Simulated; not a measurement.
## Collinear magnetic orders of Rb2CoF4: cost of one run

PBE with U = 3.5 eV on Co d; plane-wave spin-polarised DFT, collinear, PAW, self-consistent single point; PAW set soft_1. The cell holds 14 atoms.

To compare like with like, the orbital state of the lowest run so far is carried over.

The cell is doubled to 14 atoms to hold this order.

Contents of input.yaml:

```yaml
crystal:
  lattice:
    - [-2.101867, 2.101867, 6.938967]
    - [4.203734, -4.203734, 13.877934]
    - [2.101867, 2.101867, -6.938967]
  atoms:
    - { symbol: Rb, position: [0.645246, 0.322623, 0.0] }
    - { symbol: Rb, position: [0.645246, 0.822623, 0.0] }
    - { symbol: Rb, position: [0.354754, 0.177377, 0.0] }
[... 5 atom lines left out ...]
    - { symbol: F, position: [0.5, 0.0, 0.5] }
    - { symbol: F, position: [0.5, 0.5, 0.5] }
    - { symbol: F, position: [0.85329, 0.426645, 0.0] }
    - { symbol: F, position: [0.85329, 0.926645, 0.0] }
    - { symbol: F, position: [0.14671, 0.073355, 0.0] }
    - { symbol: F, position: [0.14671, 0.573355, 0.0] }
magnetization:
  spin_polarized: true
kpoints:
  mp_grid: { grid: [8, 4, 8] }
hamiltonian:
  xc: pbe
  hubbard:
    occupation_matrices:
      a2_more:
        matrix:
          - [0.9955, 0.0, 0.0, 0.0, 0.0]
          - [0.0, 0.998, 0.0, 0.0, 0.0]
          - [0.0, 0.0, 0.998, 0.0, 0.0]
          - [0.0, 0.0, 0.0, 0.9951, 0.0]
          - [0.0, 0.0, 0.0, 0.0, 0.998]
      a2_less:
        matrix:
          - [0.1558, 0.0603, -0.0603, 0.0, 0.1782]
          - [0.0603, 0.5888, 0.3777, 0.1169, 0.254]
          - [-0.0603, 0.3777, 0.5888, 0.1169, -0.254]
          - [0.0, 0.1169, 0.1169, 0.1198, 0.0]
          - [0.1782, 0.254, -0.254, 0.0, 0.7769]
    sites:
      - { site: 4, l: d, u_eff: 3.5, starting_ns: [{ spin: up, occupation_matrix: a2_more }, { spin: down, occupation_matrix: a2_less }] }
      - { site: 5, l: d, u_eff: 3.5, starting_ns: [{ spin: up, occupation_matrix: a2_less }, { spin: down, occupation_matrix: a2_more }] }
    projectors: ortho-atomic
  pseudopotentials: { kind: paw, paw: { folder: soft_1 } }
scf:
  occupations: { method: fermi_dirac, width: 0.05 }
  lower_state_search: "off"
checkpoint:
  write: ground.run
  compress: false
  write_wavefunctions: false
  write_every: 100000
```

Run with:

```sh
$ dft run input.yaml --threads 8 --pin off --max-ram 15360MiB --backend cpu --events-out ev --progress --plain --runs-dir out
```

The cutoff in use is 420 eV. For reference, a run of the same kind (7 atoms, 150 k-points, 40 bands, 2,347 plane waves and two spins; 22 SCF cycles) took 23 s and 1.5 GiB on the same hardware.

**Question.** How long does this run take on 8 threads of Arm Neoverse V2, shared host, and how much memory does it need?

A cutoff of 420 eV is a sphere of radius 10.5 Å⁻¹, so a cell of 245 Å³ holds about V·G³/6π² = 4,793 plane waves. Symmetry cuts the 8×4×8 mesh from 256 to 132 points. The run has 132 k-points, 80 bands, 4,741 plane waves and two spins. Taking the work of a cycle as k-points × spins × bands × plane waves, that is 3.6 times the reference, or 81 s at the reference's 22 cycles. The run needed 20 SCF cycles, which makes it about 74 s. One copy of the wavefunctions takes 1.5 GiB at 16 bytes a coefficient, against 0.42 GiB in the reference; grids, projectors and work arrays come on top. Measured: about 38 s, with a peak of 3.8 GiB. The run was quicker than this simple count says.

[Logs and program files are shortened in this print: banners, set-up blocks, solver, clock and traceback lines can be left out without a mark of their own.]

[Logs are printed without paths, hosts, clocks, repeated set-up lines and the standing remarks that a program may print on its own settings, such as how far it seeks lower states.]

[Hosts, paths, dates, database ids (printed as entryN), source tags and the programs' standing remarks are cut or masked in the printed files.]

[Where a cell is said to come from a database of computed structures, the database is the Materials Project.]
